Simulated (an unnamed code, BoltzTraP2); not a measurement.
# Carriers in LiHF2, part 2 of 4

Wanted: the gap, valleys, effective masses and constant-relaxation-time transport of LiHF2.

unnamed code; DFT PBEsol, scalar-relativistic, plane waves, PAW.

So far, gap on the ground-state mesh (eV): step 2 (a first look on a coarse mesh) 8.39.

### 3. Relaxing the structure (continued)

Electrostatic potential energy in the ac plane of the cell as run, not the conventional one, at fractional y = 0.000, with atoms of Li and H within 0.2 Å of it. With pseudopotentials it is smooth inside the atoms' cores, unlike the true potential.

Ten even steps from '_' (-34 eV) to '@' (7 eV):
```
__::==##@@@@@@@@@@@@@@##==::__
::==##%%@@@@@@@@@@@@%%**==::..
++##%%@@@@@@@@@@@@@@%%##++====
%%%%@@@@@@%%%%@@@@@@%%%%##**##
@@@@@@##====++%%@@@@@@%%%%%%@@
@@@@**::__..--%%@@@@@@@@@@@@@@
@@##::______==@@@@@@@@@@@@@@@@
%%--______..**@@@@@@@@@@@@@@@@
##::____..++@@@@@@@@@@@@@@@@@@
##::..::++@@@@@@@@@@@@@@@@@@@@
%%++++##%%@@@@@@@@@@@@@@@@@@%%
++::==%%%%@@@@@@@@@@@@@@@@@@%%
____::%%@@@@@@@@@@@@@@@@@@%%--
____++%%@@@@@@@@@@@@@@@@%%++__
__--%%@@@@@@@@@@@@@@@@@@%%::__
++%%@@@@@@@@@@@@@@@@@@%%%%==::
%%%%@@@@@@@@@@@@@@@@@@%%##++++
##@@@@@@@@@@@@@@@@@@@@++::..::
##@@@@@@@@@@@@@@@@@@++..____::
%%@@@@@@@@@@@@@@@@**..______--
@@@@@@@@@@@@@@@@@@==______::##
@@@@@@@@@@@@@@@@%%--..__::**@@
@@@@%%%%%%@@@@@@%%++====##@@@@
%%##**##%%%%@@@@@@%%%%@@@@@@%%
++====++##%%@@@@@@@@@@@@@@%%##
::..::==**%%@@@@@@@@@@@@%%##==
____::==##@@@@@@@@@@@@@@##==::
____::++%%@@@@@@@@@@@@%%++::__
```
Columns run along a (3.0 Å; values clipped at the 3rd and 97th percentile), rows up along c (5.6 Å). Atoms in or near the plane, at fractional coordinates: Li at (0.00, 0.00), H at (0.00, 0.50).

Valence density in the ac plane of the cell as run, not the conventional one, at fractional y = 0.000, with atoms of Li and H within 0.2 Å of it. It is the smooth field of the valence electrons, not physical close to the nuclei.

Ten even steps from '_' (0.0 e/Å³) to '@' (9.4 e/Å³):
```
##--______________________--##
::________________________::--
______________________________
______________________________
______........________________
____..::----::________________
__..::==++--..________________
__..==++==::..________________
..::--==--..__________________
..::::::..____________________
........______________________
__....________________________
....__________________________
....________________________..
..__________________________..
__________________________....
..______________________......
..____________________..::::::
..__________________..--==--::
__________________..::==++==..
__________________..--++==::..
__________________::----::..__
__________________........____
______________________________
______________________________
::--::________________________
####--______________________--
@@##::____________________::##
```
Columns run along a (3.0 Å), rows up along c (5.6 Å). Atoms in or near the plane, at fractional coordinates: Li at (0.00, 0.00), H at (0.00, 0.50).

### 4. Tighter thresholds

The runs that follow take small differences, which need a base closer to rest than an ordinary relaxation gives.

input.yaml reads:

```yaml
crystal:
  lattice:
    - [2.5768356219, -1.4958382135, -0.2610602916]
    - [2.5768356219, 1.4958382135, -0.2610602916]
    - [-2.9866069859, 0.0, 4.7049909391]
  atoms:
    - { symbol: Li, position: [0.0, 0.0, 0.0] }
    - { symbol: H, position: [0.0, 0.0, 0.5] }
    - { symbol: F, position: [0.1740037151, 0.1740037151, 0.7605964433] }
    - { symbol: F, position: [0.8259962849, 0.8259962849, 0.2394035567] }
kpoints:
  mp_grid: { grid: [10, 10, 6] }
hamiltonian:
  xc: pbesol
scf:
  occupations: { method: fixed }
output:
  forces: true
  stress: true
  eigenvalues: true
  write_density: true
  write_potential: true
  elf: true
  volumetric_format: npy
relax:
  adjacent_minimum: "off"
  f_tol: 0.001
  max_steps: 60
  cell: { stress_tol: 0.01 }
```

On the command line:

```bash
$ dft run input.yaml --threads 2 --pin off --max-ram 5120MiB --backend cpu --events-out ev --progress --plain --runs-dir out
```

Numbers of over 12 decimals in the logs are rounded to 6 here.

The program printed:

```text
[...]
Crystal: 4 atoms, lattice volume = 33.938 Å³
Basis set: ecut = 420 eV, 651 PW (Γ), exchange–correlation on 40×40×80 points (8 copies of the dense FFT grid, shifted against one another)
Bands: 13, of which v1, the nominal top of the filled ones, is band 9 counted from 1 (8 counted from 0)
Symmetry: 4 space group operations
[...]
k-points: 172 of 600
[...]
SCF iter   1: F=—  HF=-1823.363906 eV  |F-HF|=—  |Δ(HF+E_count)|=         —  Δρ=1.20e-2  dr2=2.83e-2  ethr=1.77e-3  ⟨swp⟩=4.0  Hψ=10915  notcnv=0  defer=230
[...]
SCF iter   6: F=-1823.355395 eV  HF=-1823.355395 eV  |F-HF|=1.57e-9  |Δ(HF+E_count)|=   5.59e-7  Δρ=1.40e-6  dr2=4.04e-10  ethr=4.75e-10  ⟨swp⟩=8.0  Hψ=15524  notcnv=0
SCF 1 converged in 6 iterations: F = -1823.355395 eV  dr2 = 4.04e-10
[...]
relax step   1: F+E_penalty+E_count = -1823.35539463 eV  Δ(F+E_penalty+E_count) = +0.000e0 eV  max|allowed force component| = 5.701e-4 eV/Å  Δτ_max = 0.0000 Å  P = -0.005 GPa  Ω = 33.938 Å³  (6 SCF iters, dr2 threshold 1.00e-7 eV, accepted)
Crystal: 4 atoms, lattice volume = 33.939 Å³
[...]
SCF iter   4: F=-1823.355387 eV  HF=-1823.355387 eV  |F-HF|=1.73e-11  |Δ(HF+E_count)|=  4.44e-10  Δρ=1.39e-6  dr2=2.41e-10  ethr=1.22e-11  ⟨swp⟩=7.2  Hψ=12766  notcnv=0
SCF 2 converged in 4 iterations: F = -1823.355387 eV  dr2 = 2.41e-10
relax step   2: F+E_penalty+E_count = -1823.35538670 eV  Δ(F+E_penalty+E_count) = +7.933e-6 eV  max|allowed force component| = 2.466e-4 eV/Å  Δτ_max = 0.0002 Å  P = -0.002 GPa  Ω = 33.939 Å³  energy of the carried Pulay correction = -8.972e-6 eV  (4 SCF iters, dr2 threshold 2.20e-9 eV, accepted)
[...]
SCF iter   4: F=-1823.355385 eV  HF=-1823.355385 eV  |F-HF|=5.64e-11  |Δ(HF+E_count)|=   1.85e-9  Δρ=1.42e-6  dr2=3.32e-10  ethr=3.23e-12  ⟨swp⟩=6.5  Hψ=14031  notcnv=0
SCF 3 converged in 4 iterations: F = -1823.355385 eV  dr2 = 3.32e-10
relax step   3: F+E_penalty+E_count = -1823.35538475 eV  Δ(F+E_penalty+E_count) = +1.947e-6 eV  max|allowed force component| = 9.708e-5 eV/Å  Δτ_max = 0.0002 Å  P = +0.001 GPa  Ω = 33.939 Å³  energy of the carried Pulay correction = -1.185e-5 eV  (4 SCF iters, dr2 threshold 5.82e-10 eV, accepted)
[...]
relax step   4: F+E_penalty+E_count = -1823.35539509 eV  Δ(F+E_penalty+E_count) = -1.033e-5 eV  max|allowed force component| = 8.633e-5 eV/Å  Δτ_max = 0.0000 Å  P = +0.002 GPa  Ω = 33.939 Å³  stress off target by 1.31e-2 GPa  SCF on the basis re-selected at this cell (its energy is not comparable with the rows above)  (6 SCF iters)
[...]
relax step   5: F+E_penalty+E_count = -1823.35539236 eV  Δ(F+E_penalty+E_count) = +2.729e-6 eV  max|allowed force component| = 2.191e-4 eV/Å  Δτ_max = 0.0005 Å  P = -0.000 GPa  Ω = 33.940 Å³  energy of the carried Pulay correction = -3.440e-6 eV  (5 SCF iters, dr2 threshold 4.28e-10 eV, accepted)
[...]
SCF iter   6: F=-1823.355380 eV  HF=-1823.355380 eV  |F-HF|=0.00e0  |Δ(HF+E_count)|=  2.27e-12  Δρ=6.14e-8  dr2=5.73e-13  ethr=1.00e-12  ⟨swp⟩=7.9  Hψ=11227  notcnv=0
SCF 6 converged in 6 iterations: F = -1823.355380 eV  dr2 = 5.73e-13
relax step   6: F+E_penalty+E_count = -1823.35537994 eV  Δ(F+E_penalty+E_count) = +1.242e-5 eV  max|allowed force component| = 2.114e-4 eV/Å  Δτ_max = 0.0000 Å  P = -0.000 GPa  Ω = 33.940 Å³  stress off target by 5.02e-3 GPa  SCF on the basis re-selected at this cell (its energy is not comparable with the rows above)  (6 SCF iters)
[...]
SCF converged after 6 iterations
Free energy (F): -1823.355380 eV
[...]
Internal energy: -1823.355380 eV  (E = F + TS)
E sigma→0 (E₀):  -1823.355380 eV
Fermi energy:    -1.150054 eV
[...]
--- Forces (eV/Å), atoms counted from 1 ---
  atom   1  Li     0.00000000     0.00000000     0.00000000
  atom   2  H      0.00000000     0.00000000     0.00000000
  atom   3  F     -0.00000541    -0.00000000     0.00021142
  atom   4  F      0.00000541     0.00000000    -0.00021142
  max |Σ_I F_I| component: 0.00e0 eV/Å
--- Stress (GPa, compression-positive) ---
       -0.001185       0.000000      -0.004298
        0.000000      -0.001802      -0.000000
       -0.004296      -0.000000       0.002040
  P = ⅓ Tr σ = -0.0003 GPa (-0.003 kbar)
--- Band table (eV; the first three rows and the last of 172) ---
  k-point 0: bands = [... 5 lower, -1.5583, -1.3903, -1.3572, -1.3571, 6.9661, 11.7258, 15.6838, 17.2439]
  k-point 1: bands = [... 5 lower, -1.6290, -1.6290, -1.2827, -1.2827, 7.2299, 11.4041, 15.6768, 17.7838]
  k-point 2: bands = [... 5 lower, -1.7168, -1.7167, -1.1884, -1.1884, 7.7306, 11.0194, 15.1057, 18.3265]
  k-point 171: bands = [... 5 lower, -2.5185, -1.8733, -1.7535, -1.6268, 10.4135, 12.5271, 14.9864, 16.6501]
--- Relaxed structure (4 steps of the walk, 4 accepted, 2 SCFs on fresh bases) ---
[...]
cell:  # Å, volume = 33.9400 Å³
    - [2.577297, -1.495776, -0.262635]
    - [2.577297, 1.495776, -0.262635]
    - [-2.989846, 0, 4.706677]
  atoms:
    - { symbol: Li, position: [0, 0, 0] }
    - { symbol: H, position: [0.0, 0.0, 0.500000] }
    - { symbol: F, position: [0.173865, 0.173865, 0.760631] }
    - { symbol: F, position: [0.826135, 0.826135, 0.239369] }
```

Wall time 9.5 s (2 threads of Intel Xeon Platinum 8488C (Sapphire Rapids), shared host); peak memory 0.44 GiB; 18 s of CPU time.

Relaxation path:

```tsv
step	energy less that of the first step (eV)	largest force component (eV/Å)	pressure (GPa)	volume (Å³)
1	0.0000	0.0006	-0.01	33.94
2	0.0000	0.0002	0.00	33.94
3	0.0000	0.0001	0.00	33.94
4*	0.0000	0.0001	0.00	33.94
5	0.0000	0.0002	0.00	33.94
6*	0.0000	0.0002	0.00	33.94
```

Relaxation steps marked * repeat the geometry before them on a plane-wave basis chosen anew for their cell, so energy and pressure can jump there.

Forces are held to the 4 operations that the run works with; a distortion that breaks them can't arise in this run.

```tsv
cell as run	before	after	change
a (Å)	2.991	2.991	+0.0 %
b (Å)	2.991	2.991	+0.0 %
c (Å)	5.573	5.576	+0.1 %
α (°)	122.37	122.42	+0.0 %
β (°)	122.37	122.42	+0.0 %
γ (°)	60.02	60.00	-0.0 %
volume (Å³/atom)	8.48	8.48	+0.0 %
```

Final coordinates:

```cif
data_structure
_symmetry_space_group_name_H-M 'P 1'
_symmetry_Int_Tables_number 1
_cell_length_a 2.9915
_cell_length_b 2.9915
_cell_length_c 5.5760
_cell_angle_alpha 122.417
_cell_angle_beta 122.417
_cell_angle_gamma 60.002
_cell_volume 33.94
loop_
_atom_site_label
_atom_site_type_symbol
_atom_site_fract_x
_atom_site_fract_y
_atom_site_fract_z
_atom_site_occupancy
Li1 Li 0.00000 0.00000 0.00000 1
H2 H 0.00000 0.00000 0.50000 1
F3 F 0.17386 0.17386 0.76063 1
F4 F 0.82614 0.82614 0.23937 1
```

Numbers from this step:

```
pressure : -3.16e-4 GPa
```

ELF in the ac plane of the cell as run, not the conventional one, at fractional y = 0.000, with atoms of Li and H within 0.2 Å of it. It is the smooth field of the valence electrons, not physical close to the nuclei.

Ten even steps from '0' (0.0) to '9' (1.0):
```
993000000000499
830012332100499
100356665200155
014777776300000
257888877410000
578888887410002
778778876300015
787778764100036
777777752000146
777776531000246
677764210000245
676532000000134
665310000000135
764100000000146
653100000001356
643100000023567
654200001246777
764200013567777
764100025777777
763000146787778
751000367887787
520001478888887
200001477888875
000000367777741
155100256665300
899400123321003
999400000000039
999100000000199
```
Columns run along a (3.0 Å), rows up along c (5.6 Å). Atoms in or near the plane, at fractional coordinates: Li at (0.00, 0.00), H at (0.00, 0.50).

Valence density in the ac plane of the cell as run, not the conventional one, at fractional y = 0.000, with atoms of Li and H within 0.2 Å of it. It is the smooth field of the valence electrons, not physical close to the nuclei.

Ten even steps from '0' (0.0 e/Å³) to '9' (9.4 e/Å³):
```
730000000000037
200000000000023
000000000000000
000000000000000
000111100000000
001233200000000
012453100000000
024542100000000
123431000000000
122210000000000
111100000000000
011000000000000
110000000000000
110000000000001
100000000000001
000000000000011
100000000000111
100000000001222
100000000013432
000000000124542
000000000135421
000000000233210
000000000111100
000000000000000
000000000000000
232000000000000
773000000000003
972000000000027
```
Columns run along a (3.0 Å), rows up along c (5.6 Å). Atoms in or near the plane, at fractional coordinates: Li at (0.00, 0.00), H at (0.00, 0.50).

Electrostatic potential energy in the ac plane of the cell as run, not the conventional one, at fractional y = 0.000, with atoms of Li and H within 0.2 Å of it. With pseudopotentials it is smooth inside the atoms' cores, unlike the true potential.

Values in eV, 24 rows by 15 columns, each cell a mean:
```
-31 -23 -13  -3   3   5   6   6   6   4   3  -4 -16 -25 -32
-19 -12  -3   3   4   5   6   6   5   4   2  -6 -15 -21 -23
 -6  -1   3   4   5   4   4   5   5   4   2  -3  -9 -12 -11
  2   4   4   0  -6 -10  -5   3   5   4   3   1  -1  -2   0
  4   5  -4 -17 -25 -26 -17   0   5   4   4   3   3   3   4
  6  -4 -22 -32 -33 -30 -17   3   5   6   5   5   5   6   5
  1 -19 -33 -34 -33 -25  -4   6   6   7   6   6   6   6   6
 -4 -23 -31 -31 -24  -7   5   6   7   7   7   7   7   6   6
 -3 -17 -21 -16  -5   4   6   7   7   7   7   7   7   5   4
 -7 -17 -13  -3   2   5   6   7   7   7   7   7   6   4   1
-27 -30 -20  -1   3   6   6   7   7   7   6   6   4   1 -14
-34 -34 -13   1   4   6   7   7   7   7   6   4   2 -10 -32
-31 -17   0   4   6   6   7   7   7   6   6   3  -1 -22 -32
 -9   0   4   6   7   7   7   7   7   6   5   2  -2 -13 -19
 -3   4   5   7   7   7   7   7   7   6   4  -3 -13 -19 -15
 -4   6   6   7   7   7   7   7   6   5  -5 -21 -30 -31 -23
  0   6   6   6   6   6   7   6   6  -3 -23 -32 -34 -33 -20
  6   5   6   5   6   5   6   5   4 -15 -30 -34 -34 -25  -7
  4   4   4   4   3   4   4   5   0 -18 -27 -28 -20  -6   5
  3   1  -1   0   1   3   4   5   3  -7 -12  -9  -1   4   4
 -5  -9 -11  -8  -2   2   4   5   5   4   3   4   5   3   0
-17 -21 -20 -15  -6   2   4   5   5   6   5   5   3  -1 -10
-30 -31 -25 -16  -5   3   4   6   6   6   5   3  -2 -12 -22
-34 -33 -23 -12   0   3   5   6   6   5   4   1 -10 -21 -32
```
Columns run along a (3.0 Å; values clipped at the 3rd and 97th percentile), rows up along c (5.6 Å). Atoms in or near the plane, at fractional coordinates: Li at (0.00, 0.00), H at (0.00, 0.50).

### 5. Bands over the whole zone

Transport needs the bands over the whole zone. They are solved at fixed density on 12×12×8 points, with empty bands.

input.yaml reads:

```yaml
crystal:
  lattice:
    - [2.5772968232, -1.4957763656, -0.2626349015]
    - [2.5772968232, 1.4957763656, -0.2626349015]
    - [-2.9898457434, 0.0, 4.7066771643]
  atoms:
    - { symbol: Li, position: [0.0, 0.0, 0.0] }
    - { symbol: H, position: [0.0, 0.0, 0.5] }
    - { symbol: F, position: [0.1738648334, 0.1738648334, 0.760631106] }
    - { symbol: F, position: [0.8261351666, 0.8261351666, 0.239368894] }
kpoints:
  mp_grid: { grid: [10, 10, 6] }
  band_path:
    path:
      - [[0.0, 0.0, 0.0], [0.34634198, -0.34634198, 0.0]]
      - [[0.65365802, 0.34634198, -1.0], [0.5, 0.5, -1.0], [0.0, 0.0, 0.0], [0.5, 0.5, -0.5], [0.6926029, 0.3073971, -0.5]]
      - [[0.3073971, -0.3073971, 0.5], [0.0, 0.0, 0.5], [0.0, 0.0, 0.0]]
      - [[0.5, 0.0, 0.0], [0.0, 0.0, 0.0], [0.5, 0.0, -0.5]]
    npoints: 8
hamiltonian:
  xc: pbesol
scf:
  occupations: { method: gaussian, width: 0.01 }
  n_extra_bands: 10
output:
  eigenvalues: true
  boltztrap: { nscf_kmesh: [12, 12, 8] }
checkpoint:
  read: start.run
  write: ck
  compress: false
  write_wavefunctions: false
  write_every: 100000
```

The program printed:

```text
Warning: checkpoint.read: basis.xc_grid differs: saved 2, current 1 (points along each axis for each point of the dense box; where the key is left out runs that use forces, runs that use the stress, dielectric runs by a finite field, finite-displacement phonons, runs of phonons.displacement_patterns under a GGA or a meta-GGA, phonons by method: dfpt, dielectric runs by the response, runs on support functions, runs on [...]
[...]
Crystal: 4 atoms, lattice volume = 33.940 Å³
Basis set: ecut = 420 eV, 651 PW (Γ)
Bands: 19, of which v1, the nominal top of the filled ones, is band 9 counted from 1 (8 counted from 0)
Symmetry: 4 space group operations
[...]
k-points: 172 of 600
[...]
SCF iter   2: F=-1823.355490 eV  HF=-1823.355490 eV  |F-HF|=9.21e-10  |Δ(HF+E_count)|=   8.14e-9  Δρ=2.08e-6  dr2=4.92e-10  ethr=2.51e-11  ⟨swp⟩=3.1  Hψ=7347  notcnv=0
SCF 1 converged in 2 iterations: F = -1823.355490 eV  dr2 = 4.92e-10
[...]
NSCF: frozen V_eff on 76 k-points
[...]
SCF converged after 2 iterations
Free energy (F): -1823.355490 eV
[...]
Internal energy: -1823.355490 eV  (E = F + TS)
E sigma→0 (E₀):  -1823.355490 eV
Fermi energy:    2.907982 eV
[...]
--- Band table (eV; the first three rows and the last of 172) ---
  k-point 0: bands = [... 5 lower, -1.5584, -1.3903, -1.3573, -1.3572, 6.9661, 11.7260, 15.6837, 17.2439, ... 6 higher]
  k-point 1: bands = [... 5 lower, -1.6291, -1.6291, -1.2828, -1.2828, 7.2299, 11.4043, 15.6768, 17.7838, ... 6 higher]
  k-point 2: bands = [... 5 lower, -1.7169, -1.7168, -1.1885, -1.1885, 7.7307, 11.0194, 15.1057, 18.3267, ... 6 higher]
  k-point 171: bands = [... 5 lower, -2.5185, -1.8733, -1.7536, -1.6268, 10.4135, 12.5272, 14.9866, 16.6499, ... 6 higher]
```

The job ended after 3.3 s (2 threads; peak memory 0.42 GiB).

Numbers from this step:

| Item | Value |
| --- | --- |
| free energy | -1823.3555 eV |
| energy per atom | -455.8389 eV |

Electronic bands along the path, in eV, zero at the Fermi level of the run; v1 is the highest filled band, c1 the lowest empty one:

```tsv
point	v4	v3	v2	v1	c1
Γ	-4.47	-4.30	-4.26	-4.26	4.06
halfway	-5.36	-4.73	-4.57	-4.31	6.20
C	-5.79	-5.23	-5.18	-4.48	9.88
jump to C2	-5.79	-5.23	-5.18	-4.48	9.88
halfway	-5.47	-5.39	-5.06	-4.34	9.61
Y2	-5.53	-5.21	-5.04	-4.18	9.45
halfway	-5.11	-4.90	-4.54	-4.17	5.97
Γ	-4.47	-4.30	-4.26	-4.26	4.06
halfway	-4.90	-4.64	-4.45	-4.37	5.61
M2	-5.43	-4.78	-4.66	-4.54	7.50
halfway	-5.29	-5.16	-5.10	-4.46	8.36
D	-5.83	-5.54	-4.88	-4.54	9.81
jump to D2	-5.83	-5.54	-4.88	-4.54	9.81
halfway	-5.60	-5.04	-4.52	-4.25	6.76
A	-4.66	-4.66	-4.06	-4.06	5.05
halfway	-4.59	-4.58	-4.14	-4.14	4.58
Γ	-4.47	-4.30	-4.26	-4.26	4.06
jump to L2	-5.53	-5.21	-5.04	-4.18	9.46
halfway	-5.11	-4.90	-4.54	-4.17	5.97
Γ	-4.47	-4.30	-4.26	-4.26	4.06
halfway	-4.90	-4.64	-4.45	-4.37	5.61
V2	-5.42	-4.78	-4.66	-4.53	7.50
```

The electronic bands as a text plot (rows in eV; labels by their first letter):

```
    9.6 |        ++++                  +
    8.9 |       +    +                + +          +
    8.2 |      +                    ++   +
    7.5 |             +           ++      +         +           +
    6.8 |     +        +         +         +         +         +
    6.1 |    +          +       +                     +       +
    5.5 |   +            +     +            ++         +     +
    4.8 |  +              +  ++               +++       +  ++
    4.1 |++                ++                    ++      ++
    3.4 |
    2.7 |
    2.0 |
    1.3 |
    0.7 |
    0.0 |
   -0.7 |
   -1.4 |
   -2.1 |
   -2.8 |
   -3.5 |
   -4.1 |*************************  ***   **********************
   -4.8 | ****************** ********************* ******* ******
   -5.5 |   *************     ** ****************  ****     ** **
   -6.2 |     **********        **********         ***        ***
         Γ      C|C Y       Γ     M   D|D     A  Γ|L      Γ     V
```

On this path the gap is indirect, 8.12 eV, with the valence top at A and the conduction bottom at Γ. The least direct gap is 8.32 eV.

[end of part 2 of 4]

[Launcher and loader lines and one remark on files are left out of these logs.]

[Logs are printed without paths, hosts, clocks, repeated set-up lines and the standing remarks that a program may print on its own settings, such as how far it seeks lower states.]

[Hosts, paths, dates, database ids (printed as entryN), source tags and the programs' standing remarks are cut or masked in the printed files.]
